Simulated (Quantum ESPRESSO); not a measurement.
# The valence band of TlClO3 as photoemission sees it, part 12 of 19

Wanted: projected DOS of TlClO3, weighted into photoemission and X-ray emission spectra, at several levels of theory.

Quantum ESPRESSO 7.5; DFT, PBEsol, plane waves, ultrasoft GBRV pseudopotentials, scalar-relativistic (the session's first sound run).

So far. Step 6 (With spin–orbit coupling: self-consistent run): The run ends at a pressure of -2.54 GPa, with forces up to 0.35 eV/Å. Step 10 (With LDA: self-consistent run): At this level the gap is 4.10 eV on the k-mesh of the self-consistent run, which can miss the band edges.

## Step 12: Projected DOS and spectra

Level of this step: DFT, LDA, plane waves, ultrasoft GBRV pseudopotentials, scalar-relativistic (Quantum ESPRESSO).

projwfc.x splits the states by atom and shell, which the spectra need, since each shell has its own cross section.

The input, projwfc.in:

```
&projwfc
  prefix = 'pes'
  outdir = './tmp'
  filpdos = 'pes'
  ngauss = 0
  degauss = 0.00735
  DeltaE = 0.05
  Emin = -23.39
  Emax = 16.61
/
```

On the command line:

```bash
$ OMP_NUM_THREADS=1 mpirun -n 4 projwfc.x -nk 4 -in projwfc.in > projwfc.out
```

The log of the run:

```text
[banner, memory and clock lines left out]
Program PROJWFC v.7.5 starts

          URL

     ./tmp/pes.save/

     IMPORTANT: XC functional enforced from input :
     Exchange-correlation= PZ
                           (   1   1   0   0   0   0   0)
     Any further DFT definition will be discarded
     Please, verify this is what you really want

     G-vector sticks info

     Check: negative core charge=   -0.000007

     negative rho (up, down):  5.823E-02 0.000E+00

     Gaussian broadening (read from input): ngauss,degauss=   0    0.007350

     Calling projwave ....

  Problem Sizes
  natomwfc =           25
  nbnd     =           33
  nkstot   =           65
  npwx     =         2741
  nkb      =           75

     Atomic states used for projection
     (read from pseudopotential files):

     state #   1: atom   1 (Tl ), wfc  1 (l=2 m= 1)
     state #   2: atom   1 (Tl ), wfc  1 (l=2 m= 2)
     state #   3: atom   1 (Tl ), wfc  1 (l=2 m= 3)
     state #   4: atom   1 (Tl ), wfc  1 (l=2 m= 4)
     state #   5: atom   1 (Tl ), wfc  1 (l=2 m= 5)
     state #   6: atom   1 (Tl ), wfc  2 (l=0 m= 1)
     state #   7: atom   1 (Tl ), wfc  3 (l=1 m= 1)
     state #   8: atom   1 (Tl ), wfc  3 (l=1 m= 2)
     state #   9: atom   1 (Tl ), wfc  3 (l=1 m= 3)
     state #  10: atom   2 (Cl ), wfc  1 (l=0 m= 1)
     state #  11: atom   2 (Cl ), wfc  2 (l=1 m= 1)
     state #  12: atom   2 (Cl ), wfc  2 (l=1 m= 2)
     state #  13: atom   2 (Cl ), wfc  2 (l=1 m= 3)
     state #  14: atom   3 (O  ), wfc  1 (l=0 m= 1)
     state #  15: atom   3 (O  ), wfc  2 (l=1 m= 1)
     state #  16: atom   3 (O  ), wfc  2 (l=1 m= 2)
     state #  17: atom   3 (O  ), wfc  2 (l=1 m= 3)
     state #  18: atom   4 (O  ), wfc  1 (l=0 m= 1)
     state #  19: atom   4 (O  ), wfc  2 (l=1 m= 1)
     state #  20: atom   4 (O  ), wfc  2 (l=1 m= 2)
     state #  21: atom   4 (O  ), wfc  2 (l=1 m= 3)
     state #  22: atom   5 (O  ), wfc  1 (l=0 m= 1)
     state #  23: atom   5 (O  ), wfc  2 (l=1 m= 1)
     state #  24: atom   5 (O  ), wfc  2 (l=1 m= 2)
     state #  25: atom   5 (O  ), wfc  2 (l=1 m= 3)

 k =   0.0000000000  0.0000000000  0.0000000000
==== e(   1) =   -21.04014 eV ====
     psi = 0.458*[#  10]+0.124*[#  14]+0.124*[#  18]+0.124*[#  22]+0.039*[#  21]
          +0.029*[#  16]+0.029*[#  24]+0.026*[#  11]+0.010*[#  17]+0.010*[#  25]
          +0.006*[#   6]+0.005*[#  15]+0.005*[#  19]+0.005*[#  23]
    |psi|^2 = 0.993
==== e(   2) =   -15.82156 eV ====
     psi = 0.232*[#  14]+0.232*[#  18]+0.232*[#  22]+0.118*[#  12]+0.118*[#  13]
          +0.013*[#  21]+0.010*[#  16]+0.010*[#  24]+0.004*[#  17]+0.004*[#  25]
          +0.003*[#  15]+0.003*[#  19]+0.003*[#  23]
    |psi|^2 = 0.986
==== e(   3) =   -15.82156 eV ====
     psi = 0.232*[#  14]+0.232*[#  18]+0.232*[#  22]+0.118*[#  12]+0.118*[#  13]
          +0.013*[#  21]+0.010*[#  16]+0.010*[#  24]+0.004*[#  17]+0.004*[#  25]
          +0.003*[#  15]+0.003*[#  19]+0.003*[#  23]
    |psi|^2 = 0.986
==== e(   4) =    -7.66250 eV ====
     psi = 0.244*[#  10]+0.165*[#  14]+0.165*[#  18]+0.165*[#  22]+0.058*[#  11]
          +0.041*[#  21]+0.035*[#   6]+0.031*[#  16]+0.031*[#  24]+0.014*[#  15]
          +0.014*[#  19]+0.014*[#  23]+0.010*[#  17]+0.010*[#  25]
    |psi|^2 = 0.996
==== e(   5) =    -6.10182 eV ====
     psi = 0.439*[#   2]+0.439*[#   3]+0.053*[#   4]+0.053*[#   5]+0.002*[#  21]
          +0.002*[#  12]+0.002*[#  13]+0.002*[#  16]+0.002*[#  24]+0.001*[#  17]
          +0.001*[#  25]+0.001*[#  20]
    |psi|^2 = 1.000
==== e(   6) =    -6.10182 eV ====
     psi = 0.439*[#   2]+0.439*[#   3]+0.053*[#   4]+0.053*[#   5]+0.002*[#  21]
          +0.002*[#  12]+0.002*[#  13]+0.002*[#  16]+0.002*[#  24]+0.001*[#  17]
          +0.001*[#  25]+0.001*[#  20]
    |psi|^2 = 1.000
==== e(   7) =    -6.04204 eV ====
     psi = 0.999*[#   1]
    |psi|^2 = 1.000
==== e(   8) =    -6.03316 eV ====
     psi = 0.444*[#   4]+0.444*[#   5]+0.054*[#   2]+0.054*[#   3]
    |psi|^2 = 1.000
==== e(   9) =    -6.03316 eV ====
     psi = 0.444*[#   4]+0.444*[#   5]+0.054*[#   2]+0.054*[#   3]
    |psi|^2 = 1.000
==== e(  10) =    -4.24422 eV ====
     psi = 0.538*[#  11]+0.073*[#  21]+0.059*[#   6]+0.055*[#  16]+0.055*[#  24]
          +0.035*[#  15]+0.035*[#  19]+0.035*[#  23]+0.033*[#  10]+0.018*[#  17]
          +0.018*[#  25]+0.009*[#  14]+0.009*[#  18]+0.009*[#  22]+0.004*[#   7]

    |psi|^2 = 0.989
==== e(  11) =    -3.81373 eV ====
     psi = 0.119*[#  12]+0.119*[#  13]+0.100*[#  21]+0.083*[#  16]+0.083*[#  24]
          +0.077*[#  14]+0.077*[#  18]+0.077*[#  22]+0.050*[#  17]+0.050*[#  25]
          +0.035*[#  15]+0.035*[#  19]+0.035*[#  23]+0.033*[#  20]+0.006*[#   2]
          +0.006*[#   3]+0.002*[#   4]+0.002*[#   5]
    |psi|^2 = 0.990
==== e(  12) =    -3.81373 eV ====
     psi = 0.119*[#  12]+0.119*[#  13]+0.100*[#  21]+0.083*[#  16]+0.083*[#  24]
          +0.077*[#  14]+0.077*[#  18]+0.077*[#  22]+0.050*[#  17]+0.050*[#  25]
          +0.035*[#  15]+0.035*[#  19]+0.035*[#  23]+0.033*[#  20]+0.006*[#   2]
          +0.006*[#   3]+0.002*[#   4]+0.002*[#   5]
    |psi|^2 = 0.990
==== e(  13) =    -0.11055 eV ====
     psi = 0.881*[#   6]+0.019*[#  14]+0.019*[#  18]+0.019*[#  22]+0.015*[#  11]
          +0.008*[#  15]+0.008*[#  19]+0.008*[#  23]+0.004*[#   7]+0.004*[#  10]
          +0.003*[#  21]+0.003*[#  16]+0.003*[#  24]
    |psi|^2 = 0.996
==== e(  14) =     0.32455 eV ====
     psi = 0.231*[#  20]+0.178*[#  17]+0.178*[#  25]+0.071*[#  16]+0.071*[#  24]
          +0.062*[#  15]+0.062*[#  19]+0.062*[#  23]+0.018*[#  21]+0.011*[#   8]
          +0.011*[#   9]
    |psi|^2 = 0.959
==== e(  15) =     0.32455 eV ====
     psi = 0.231*[#  20]+0.178*[#  17]+0.178*[#  25]+0.071*[#  16]+0.071*[#  24]
          +0.062*[#  15]+0.062*[#  19]+0.062*[#  23]+0.018*[#  21]+0.011*[#   8]
          +0.011*[#   9]
    |psi|^2 = 0.959
==== e(  16) =     1.18665 eV ====
     psi = 0.178*[#  15]+0.178*[#  19]+0.178*[#  23]+0.121*[#  21]+0.093*[#  16]
          +0.093*[#  24]+0.038*[#  17]+0.038*[#  25]+0.017*[#   8]+0.017*[#   9]
          +0.011*[#  20]+0.004*[#  12]+0.004*[#  13]
    |psi|^2 = 0.973
[...]
psi = 0.178*[#  15]+0.178*[#  19]+0.178*[#  23]+0.121*[#  21]+0.093*[#  16]
[...]
+0.011*[#  20]+0.004*[#  12]+0.004*[#  13]
[...]
psi = 0.250*[#  15]+0.250*[#  19]+0.250*[#  23]+0.092*[#  11]+0.077*[#  10]
[...]
psi = 0.332*[#  20]+0.249*[#  17]+0.249*[#  25]+0.083*[#  16]+0.083*[#  24]

[...]
+0.006*[#  22]
[...]
+0.003*[#  20]
[...]
+0.003*[#  20]
[...]
+0.011*[#  22]
[...]
+0.005*[#   2]+0.005*[#   3]+0.004*[#  10]+0.002*[#   6]
[...]
+0.003*[#  10]+0.001*[#  12]+0.001*[#  13]
[...]
+0.013*[#   9]
[...]
+0.002*[#  11]
[...]
+0.014*[#   9]+0.004*[#  12]+0.004*[#  13]
[...]
+0.002*[#  14]+0.002*[#  18]+0.002*[#  22]
[...]
+0.002*[#  16]+0.002*[#  24]
[...]
+0.006*[#  13]+0.003*[#  15]+0.003*[#  19]+0.003*[#  23]
[...]
+0.004*[#  22]
[...]
+0.014*[#  18]+0.014*[#  22]+0.007*[#  10]+0.004*[#   6]
[...]
+0.011*[#  22]
[...]
+0.002*[#  15]+0.002*[#  19]+0.002*[#  23]+0.002*[#  25]
[...]
+0.003*[#  25]+0.001*[#  12]+0.001*[#  13]
[...]
+0.002*[#  16]+0.002*[#  24]+0.002*[#  21]+0.001*[#   7]
[...]
+0.002*[#  21]+0.001*[#  12]+0.001*[#  13]
[...]
+0.002*[#  23]+0.002*[#  21]+0.001*[#  16]+0.001*[#  24]
[...]
+0.001*[#  18]+0.001*[#  22]+0.001*[#  17]+0.001*[#  25]
[...]
+0.001*[#  15]+0.001*[#  19]+0.001*[#  23]
[...]
k =   0.0000000000 -0.2159232963  0.1310747757
[...]
+0.005*[#  23]+0.002*[#   6]
[...]
+0.007*[#   9]+0.003*[#   7]
[...]
+0.001*[#  16]+0.001*[#  24]
[...]
+0.001*[#  17]+0.001*[#  25]
[...]
+0.002*[#  11]
[...]
psi = 0.437*[#   4]+0.437*[#   5]+0.062*[#   2]+0.062*[#   3]
[...]
+0.010*[#  21]
[...]
+0.002*[#   7]+0.001*[#  11]
[...]
+0.004*[#  16]+0.004*[#  24]+0.002*[#  17]+0.002*[#  25]
[...]
+0.008*[#  20]+0.005*[#  14]+0.005*[#  18]+0.005*[#  22]
[...]
+0.005*[#  22]
[...]
+0.009*[#  22]
[...]
+0.005*[#  14]+0.005*[#  18]+0.005*[#  22]+0.003*[#  20]
[...]
+0.001*[#  20]
[...]
+0.001*[#  23]+0.001*[#  24]
[...]
+0.001*[#  11]+0.001*[#  12]+0.001*[#  13]+0.001*[#  20]
[...]
+0.002*[#  24]+0.001*[#  17]+0.001*[#  25]+0.001*[#  20]
[...]
+0.002*[#  20]+0.002*[#  15]+0.002*[#  19]+0.002*[#  23]
[...]
k =   0.0000000000 -0.3238849445  0.1966121635
[...]
+0.005*[#   6]+0.003*[#   7]
[...]
psi = 0.435*[#   4]+0.435*[#   5]+0.063*[#   2]+0.063*[#   3]
[...]
k =   0.0000000000  0.4318465927 -0.2621495514
[...]
psi = 0.437*[#   2]+0.437*[#   3]+0.061*[#   4]+0.061*[#   5]
[...]
psi = 0.437*[#   4]+0.437*[#   5]+0.061*[#   2]+0.061*[#   3]
[...]
k =  -0.0934975300 -0.0539808241  0.1310747757
[...]
psi = 0.463*[#   4]+0.463*[#   5]+0.036*[#   2]+0.036*[#   3]
[...]
k =  -0.0934975300 -0.1619424722  0.1966121635
[...]
k =  -0.0934975300 -0.2699041204  0.2621495514
[...]
k =  -0.0934975300  0.4858274167 -0.1966121635
[...]
k =  -0.0934975300  0.3778657686 -0.1310747757
[...]
k =  -0.0934975300  0.2699041204 -0.0655373878
[...]
+0.001*[#   7]+0.001*[#   6]
[...]
+0.001*[#  16]+0.001*[#  24]
[...]
[... cut ...]
[...]
+0.001*[#  19]+0.001*[#  23]
[...]
+0.002*[#  25]+0.001*[#   7]
[...]
k =   0.5609851797  0.3238849445 -0.3932243271
[...]
+0.001*[#  16]+0.001*[#  24]
[...]
psi = 0.257*[#   4]+0.257*[#   5]+0.243*[#   2]+0.243*[#   3]
[...]
+0.002*[#   4]+0.002*[#   5]+0.002*[#   8]+0.002*[#   9]
[...]
+0.002*[#   4]+0.002*[#   5]+0.001*[#   1]
[...]
+0.007*[#   9]+0.001*[#   4]+0.001*[#   5]
[...]
+0.003*[#  22]+0.003*[#   7]+0.001*[#  12]+0.001*[#  13]
[...]
+0.006*[#  11]+0.003*[#  14]+0.003*[#  18]+0.003*[#  22]
[...]
+0.001*[#   9]+0.001*[#   7]
[...]
+0.002*[#   7]+0.001*[#  17]+0.001*[#  25]
[...]
+0.001*[#  15]+0.001*[#  19]+0.001*[#  23]
[...]
+0.001*[#   9]+0.001*[#  11]+0.001*[#  17]+0.001*[#  25]
[...]
+0.002*[#  21]+0.002*[#  12]+0.002*[#  13]
[...]
+0.002*[#  21]
[...]
+0.002*[#  23]+0.002*[#  16]+0.002*[#  24]
[...]
k =   0.5609851797  0.2159232963 -0.3276869392
[...]
+0.001*[#   7]
[...]
+0.003*[#   9]
[...]
+0.001*[#   5]
[...]
+0.001*[#  19]+0.001*[#  23]
[...]
+0.001*[#  21]+0.001*[#  16]+0.001*[#  24]
[...]
+0.001*[#  11]
[...]
+0.004*[#   5]+0.003*[#   7]+0.003*[#  10]
[...]
+0.001*[#   4]+0.001*[#   5]
[...]
+0.001*[#   6]
[...]
+0.003*[#  22]+0.003*[#   7]+0.002*[#  12]+0.002*[#  13]
    |psi|^2 = 0.983
==== e(  14) =    -0.14348 eV ====
     psi = 0.202*[#  20]+0.156*[#  17]+0.156*[#  25]+0.072*[#  15]+0.072*[#  19]
[...]
+0.018*[#  21]+0.002*[#   7]+0.002*[#  12]+0.002*[#  13]
    |psi|^2 = 0.963
==== e(  15) =     0.78174 eV ====
     psi = 0.241*[#   6]+0.123*[#  20]+0.107*[#  17]+0.107*[#  25]+0.074*[#  16]
[...]
|psi|^2 = 0.975
==== e(  16) =     1.45582 eV ====
     psi = 0.174*[#  15]+0.174*[#  19]+0.174*[#  23]+0.093*[#  21]+0.077*[#  16]
[...]
+0.001*[#  11]+0.001*[#  14]+0.001*[#  18]+0.001*[#  22]
    |psi|^2 = 0.974
==== e(  17) =     1.69951 eV ====
     psi = 0.257*[#   6]+0.151*[#  15]+0.151*[#  19]+0.151*[#  23]+0.064*[#  21]
          +0.051*[#  16]+0.051*[#  24]+0.023*[#  17]+0.023*[#  25]+0.023*[#   7]
          +0.009*[#  20]+0.005*[#   8]+0.005*[#   9]+0.005*[#  12]+0.005*[#  13]
          +0.002*[#  11]
    |psi|^2 = 0.979
==== e(  18) =     2.34854 eV ====
     psi = 0.315*[#  20]+0.237*[#  17]+0.237*[#  25]+0.082*[#  16]+0.082*[#  24]
          +0.008*[#  15]+0.008*[#  19]+0.008*[#  23]+0.005*[#   8]+0.005*[#   9]
          +0.004*[#  21]
    |psi|^2 = 0.994
==== e(  19) =     2.64007 eV ====
     psi = 0.208*[#  15]+0.208*[#  19]+0.208*[#  23]+0.126*[#  11]+0.083*[#  10]
          +0.023*[#   6]+0.020*[#   7]+0.013*[#  20]+0.012*[#  17]+0.012*[#  25]
          +0.010*[#  16]+0.010*[#  24]+0.009*[#  21]+0.007*[#   8]+0.007*[#   9]

    |psi|^2 = 0.958
==== e(  20) =     7.52205 eV ====
     psi = 0.508*[#   7]+0.069*[#   8]+0.069*[#   9]+0.034*[#  12]+0.034*[#  13]
          +0.028*[#  15]+0.028*[#  19]+0.028*[#  23]+0.026*[#  10]+0.022*[#  14]
          +0.022*[#  18]+0.022*[#  22]+0.014*[#  20]+0.014*[#  17]+0.014*[#  25]
          +0.013*[#  16]+0.013*[#  24]+0.012*[#  21]+0.010*[#  11]
    |psi|^2 = 0.979
==== e(  21) =     7.72894 eV ====
     psi = 0.199*[#   8]+0.199*[#   9]+0.109*[#  12]+0.109*[#  13]+0.040*[#  15]
          +0.040*[#  19]+0.040*[#  23]+0.032*[#   7]+0.026*[#  20]+0.023*[#  17]
          +0.023*[#  25]+0.017*[#  14]+0.01
```

It took 1.5 s on 4 MPI ranks of Arm Neoverse V2, shared host.

This step gave:

- gap from the DOS mesh: 4.1 eV
- share of occupied states in no projected shell: 0.0121 of the occupied states in the window

This run's widths, added to any smearing of the DOS itself: Gaussian 0.3 eV, Lorentzian 0.2 eV plus 0.05 an eV of depth. Table of intensity by binding energy, zero at the valence-band maximum; values in % of the maximum within 13 eV:

```
binding energy (eV)  21.2 eV  100 eV  1486.7 eV  5950 eV
                 -1     2.40    1.58      0.225    0.217
                  0     40.7    23.9       1.83     1.54
                  1     50.0    29.9       1.86     2.58
                  2     46.6    28.2       1.75     2.32
                  3     31.1    19.0       1.35     1.72
                  4     17.1    10.6       2.31     3.87
                  5     5.64    4.20       1.32     1.21
                  6     43.0    27.1       5.25     3.23
                  7     39.7    24.2       6.83     5.21
                  8        -    19.8       17.7     17.5
                  9        -    82.6       82.3     82.3
                 10        -    13.7       10.2     9.49
                 11        -    11.0       5.67     4.52
                 12        -    2.65       1.68     1.49
                 13        -    1.46      0.929    0.826
                 14        -    1.12      0.654    0.560
                 15        -    1.11      0.562    0.441
                 16        -    1.47      0.625    0.424
                 17        -    2.91       1.05    0.588
                 18        -    11.1       3.65     1.74
                 19        -    16.1       5.22     2.44
                 20        -    3.79       1.30    0.677
                 21        -    1.85      0.708    0.427
                 22        -    1.83      0.788    0.535
                 23        -    4.19       1.93     1.38
                 24        -    6.13       2.86     2.06
```

Maxima picked by a test of local sharpness, so broad peaks and shoulders can be missing; peaks within 0.45 eV of a curve's cut are left out. Valence peaks, by row:

```
photon energy (eV)  binding energy (eV)  height (% of the maximum within 13 eV)  main shell  its share (%)
              21.2                6.345                                   69.94        O 2p          55.34
              21.2                3.795                                   19.93        O 2p          85.85
              21.2                2.695                                   48.61        O 2p          96.06
              21.2                2.095                                    48.1        O 2p          94.37
              21.2                1.395                                   64.14        O 2p          95.56
              21.2               0.3953                                     100        O 2p          92.97
               100                 18.6                                   21.82        O 2s          79.66
               100                10.55                                   18.14        O 2s          45.42
               100                8.795                                     100       Tl 5d          97.51
               100                6.345                                   43.04        O 2p          55.17
               100                3.795                                    12.2        O 2p          86.03
               100                2.695                                   29.57        O 2p          96.78
               100                2.095                                   29.06        O 2p          95.72
               100                1.395                                   38.66        O 2p          97.13
               100               0.3953                                   59.82        O 2p          95.22
              1487                 18.6                                   7.044        O 2s          87.27
              1487                8.795                                     100       Tl 5d          99.48
              1487                6.395                                   8.085        O 2s          43.03
              5950                8.795                                     100       Tl 5d          99.71
              5950                3.845                                   4.355       Tl 6s          83.36
```

Spectra as before, but with a recipe of its own (widths, and in some runs the light), which changes peak heights and what is resolved: Gaussian 0.3 eV, Lorentzian 0.2 eV plus 0.05 times the binding energy, linear light, analyser at 30°, Fermi edge at 300 K; some photon energies differ too.

The two runs compared:

```
                  quantity  this run  base run  difference
gap from the DOS mesh (eV)       4.1     4.198     -0.0980
```

The two runs differ clearly in the gap from the DOS mesh: 4.1 eV against 4.20 eV.

(Continued in part 13 of 19.)

[Logs are printed without paths, hosts, clocks, repeated set-up lines and the standing remarks that a program may print on its own settings, such as how far it seeks lower states.]

[Hosts, paths, dates, database ids (printed as entryN), source tags and the programs' standing remarks are cut or masked in the printed files.]

[Maps of the electrostatic potential energy from the unnamed code leave out the sawtooth potential of an applied field or a dipole correction, so their vacuum need not be flat; work functions include it.]

[Peak lists hold at most the 14 tallest peaks of each spectrum; further lines can be left out.]
